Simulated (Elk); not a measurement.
# Magnetic state of Mn3Si from several starts

Aim: find out whether Mn3Si carries moments, and which collinear order costs least.

Program: Elk 11.2.3 (patched build). Level of theory: PBE; all-electron APW+lo, Dirac cores, scalar-relativistic bands. Results are calculated unless marked as measured.

Report form: the programs' logs are mostly left out.

## Step 1: Set-up

It takes space group Fm-3m (No. 225, cubic). The conventional cell has a = 5.722 Å, b = 5.722 Å, c = 5.722 Å, α = 90.00°, β = 90.00°, γ = 90.00°. Mn has 8 Mn at 2.48 Å and 6 Si at 2.86 Å nearest. Nearest to Mn lie 4 Si at 2.48 Å and 4 Mn at 2.48 Å. Nearest to Si lie 14 Mn at 2.48 to 2.86 Å. Farther neighbours are not listed.

## Step 2: Order 1, typed as ferro +++

The parallel start comes first: it fits the smallest cell, keeps the most symmetry and shows whether parallel moments form.

Moments are seeded by fields in the spheres (the last three columns under atoms), set against the wanted direction and reduced each loop.

Contents of elk.in:

```
tasks
  0
  33
  73

xctype
  20

rgkmax
  7.0

nempty
  12

swidth
  0.003675

reducebf
  0.5

epsengy
  1e-05

maxscl
  100

lmaxi
  3

spinpol
  .true.

sppath
  './'

avec
  0.00000000000 5.40650644255 5.40650644255
  5.40650644255 0.00000000000 5.40650644255
  5.40650644255 5.40650644255 0.00000000000

atoms
  2
  'Mn.in'
  3
  0.5000000000 0.5000000000 0.5000000000   0.000000 0.000000 -0.175000
  0.2500000000 0.2500000000 0.2500000000   0.000000 0.000000 -0.175000
  0.7500000000 0.7500000000 0.7500000000   0.000000 0.000000 -0.175000
  'Si.in'
  1
  0.0000000000 0.0000000000 0.0000000000   0.000000 0.000000 0.000000

ngridk
  10 10 10

plot3d
  0 0 0
  1 0 0
  0 1 0
  0 0 1
  21 21 21
```

Command:

```bash
$ OMP_NUM_THREADS=4 elk
```

It took 13 min on 4 threads of Arm Neoverse N1, shared host; peak memory 0.52 GiB; 50 min of CPU time.

Spin moment in the muffin-tin sphere by atom:

```tsv
atom	spin moment in the muffin-tin sphere (μB)
Mn1	2.62
Mn2	-0.83
Mn3	-0.83
Si4	0.04
```

This step gave:

```yaml
density_of_states_at_the_fermi_level: 2.787 states/eV/cell
moment_between_the_spheres: 0.02756 μB
magnetization: 1.029 μB
final_state: ferrimagnetic
```

On 2 Mn atoms the moment turned against its typed sign.

After 43 cycles the largest moment stands at 2.62 μB.

## Step 3: Order 2, typed as antiferro q=(0,1/2,1/2) +-+--+

Reversing part of the moments tests the sign of the couplings between them.

This order needs a doubled cell of 8 atoms. Its mesh is chosen so that both cells sample the same points.

Contents of elk.in:

```
tasks
  0

xctype
  20

rgkmax
  7.0

nempty
  12

swidth
  0.003675

reducebf
  0.5

epsengy
  1e-05

maxscl
  100

lmaxi
  3

spinpol
  .true.

sppath
  './'

avec
  0.00000000000 5.40650644255 5.40650644255
  10.81301288511 0.00000000000 10.81301288511
  10.81301288511 5.40650644255 5.40650644255

atoms
  2
  'Mn.in'
  6
  0.5000000000 0.0000000000 0.5000000000   0.000000 0.000000 -0.175000
  0.5000000000 0.5000000000 0.5000000000   0.000000 0.000000 0.175000
  0.2500000000 0.0000000000 0.2500000000   0.000000 0.000000 -0.175000
  0.2500000000 0.5000000000 0.2500000000   0.000000 0.000000 0.175000
  0.7500000000 0.0000000000 0.7500000000   0.000000 0.000000 0.175000
  0.7500000000 0.5000000000 0.7500000000   0.000000 0.000000 -0.175000
  'Si.in'
  2
  0.0000000000 0.0000000000 0.0000000000   0.000000 0.000000 0.000000
  0.0000000000 0.5000000000 0.0000000000   0.000000 0.000000 0.000000

ngridk
  10 5 10
```

Command:

```bash
$ OMP_NUM_THREADS=4 elk
```

Wall time 33 min (4 threads); peak memory 0.88 GiB.

The run was cut off at its time limit.

It was cut off while still iterating. More time helps where the residual falls; where it has stalled, the mixing must change.

## Step 4: Run 3 (antiferro q=(0,0,1/2) +-+-+-)

An opposed order shows whether the pairs that it reverses prefer unlike signs.

This order needs a doubled cell of 8 atoms. Its mesh is chosen so that both cells sample the same points.

Contents of elk.in:

```
tasks
  0

xctype
  20

rgkmax
  7.0

nempty
  12

swidth
  0.003675

reducebf
  0.5

epsengy
  1e-05

maxscl
  100

lmaxi
  3

spinpol
  .true.

sppath
  './'

avec
  0.00000000000 5.40650644255 5.40650644255
  5.40650644255 0.00000000000 5.40650644255
  10.81301288511 10.81301288511 0.00000000000

atoms
  2
  'Mn.in'
  6
  0.5000000000 0.5000000000 0.2500000000   0.000000 0.000000 -0.175000
  0.5000000000 0.5000000000 0.7500000000   0.000000 0.000000 0.175000
  0.2500000000 0.2500000000 0.1250000000   0.000000 0.000000 -0.175000
  0.2500000000 0.2500000000 0.6250000000   0.000000 0.000000 0.175000
  0.7500000000 0.7500000000 0.3750000000   0.000000 0.000000 -0.175000
  0.7500000000 0.7500000000 0.8750000000   0.000000 0.000000 0.175000
  'Si.in'
  2
  0.0000000000 0.0000000000 0.0000000000   0.000000 0.000000 0.000000
  0.0000000000 0.0000000000 0.5000000000   0.000000 0.000000 0.000000

ngridk
  10 10 5
```

Command:

```bash
$ OMP_NUM_THREADS=4 elk
```

The job ended after 40 min (4 threads; peak memory 0.77 GiB).

The run was cut off at its time limit.

It was cut off while still iterating. More time helps where the residual falls; where it has stalled, the mixing must change.

After 18 loops the RMS change of the potential stands at 4e-04 Ha, and it does not fall steadily.

## Step 5: Order 4, typed as no spin polarisation

A run without seeds gives the energy of the state without moments.

Contents of elk.in:

```
tasks
  0

xctype
  20

rgkmax
  7.0

nempty
  12

swidth
  0.003675

epsengy
  1e-05

maxscl
  100

lmaxi
  3

sppath
  './'

avec
  0.00000000000 5.40650644255 5.40650644255
  5.40650644255 0.00000000000 5.40650644255
  5.40650644255 5.40650644255 0.00000000000

atoms
  2
  'Mn.in'
  3
  0.5000000000 0.5000000000 0.5000000000   0.000000 0.000000 0.000000
  0.2500000000 0.2500000000 0.2500000000   0.000000 0.000000 0.000000
  0.7500000000 0.7500000000 0.7500000000   0.000000 0.000000 0.000000
  'Si.in'
  1
  0.0000000000 0.0000000000 0.0000000000   0.000000 0.000000 0.000000

ngridk
  10 10 10
```

Command:

```bash
$ OMP_NUM_THREADS=4 elk
```

Run time: 43 s. Hardware: 4 threads; peak memory 0.13 GiB.

This step gave:

* density of states at the Fermi level: 6.739 states/eV/cell
* final state: non-magnetic (no spin polarisation)

It lies 171 meV a seeded atom over the first start.

## Step 6: Ranking

These are free energies at a smearing of 0.1 eV, so its entropy term is in the differences. They are divided by the number of seeded atoms, so that cells of unlike size compare. Wavevectors q in the names are fractions of the reciprocal vectors of the first run's cell.

Orders:

```tsv
start	final state	typed order kept	energy over the lowest (meV a seeded atom)	largest sphere moment (μB)	net moment (μB a primitive cell)	DOS at the Fermi level (states/eV a primitive cell)	mesh matched	CPU time (s)
ferro +++	ferrimagnetic	no	0	2.621	1.029	2.787	yes	3018
no spin polarisation	non-magnetic	-	170.6	0	0	6.739	yes	162.6
```

## Step 7: Orbital moments

Orbital moments arise only with spin–orbit coupling, and measured moments hold them.

The run goes on from the saved lowest state, with the moments along the z axis of the cell.

Contents of elk.in:

```
tasks
  1
  15

xctype
  20

rgkmax
  7.0

nempty
  12

swidth
  0.003675

reducebf
  0.5

epsengy
  1e-05

maxscl
  100

lmaxi
  3

spinpol
  .true.

spinorb
  .true.

cmagz
  .true.

sppath
  './'

avec
  0.00000000000 5.40650644255 5.40650644255
  5.40650644255 0.00000000000 5.40650644255
  5.40650644255 5.40650644255 0.00000000000

atoms
  2
  'Mn.in'
  3
  0.5000000000 0.5000000000 0.5000000000   0.000000 0.000000 -0.000175
  0.2500000000 0.2500000000 0.2500000000   0.000000 0.000000 -0.000175
  0.7500000000 0.7500000000 0.7500000000   0.000000 0.000000 -0.000175
  'Si.in'
  1
  0.0000000000 0.0000000000 0.0000000000   0.000000 0.000000 0.000000

ngridk
  10 10 10
```

Command:

```bash
$ OMP_NUM_THREADS=4 elk
```

Elapsed: 17 min, on 4 threads; peak memory 0.53 GiB.

Spin moment in the muffin-tin sphere by atom:

```tsv
atom	spin moment in the muffin-tin sphere (μB)
Mn1	2.62
Mn2	-0.83
Mn3	-0.83
Si4	0.04
```

Read from the output:

* density of states at the Fermi level: 2.794 states/eV/cell
* moment between the spheres: 0.02749 μB
* magnetization: 1.029 μB
* final state: ferrimagnetic

On 2 Mn atoms the moment turned against its typed sign.

Orbital moment <L> in the sphere by atom:

```tsv
atom	x (μB)	y (μB)	z (μB)	size
Mn1	0.0000	0.0000	0.0045	0.0045
Mn2	0.0000	0.0000	-0.0174	0.0174
Mn3	0.0000	0.0000	-0.0174	0.0174
Si4	0.0000	0.0000	0.0005	0.0005
```

## Step 8: Results

* lower run: with moments
* largest site moment: 2.62 μB
* next state: non-magnetic, 171 meV a seeded atom higher
* energy gained by spin polarisation: 171 meV a seeded atom
* with spin–orbit coupling: largest spin moment and its orbital moment: 2.62 and 0.00448 μB

No opposed order could be compared. The parallel start holds moments up to 2.62 μB. 2 starts gave no converged result and are missing from the ranking; a lower order may hide there. The orbital moment is almost quenched. No antiferromagnetic order was obtained from a start of its own, but moments turned against each other within the cell by themselves.

[Logs and program files are shortened in this print: banners, set-up blocks, solver, clock and traceback lines can be left out without a mark of their own.]

[Logs are printed without paths, hosts, clocks, repeated set-up lines and the standing remarks that a program may print on its own settings, such as how far it seeks lower states.]

[Hosts, paths, dates, database ids (printed as entryN), source tags and the programs' standing remarks are cut or masked in the printed files.]

[Where a cell is said to come from a database of computed structures, the database is the Materials Project.]
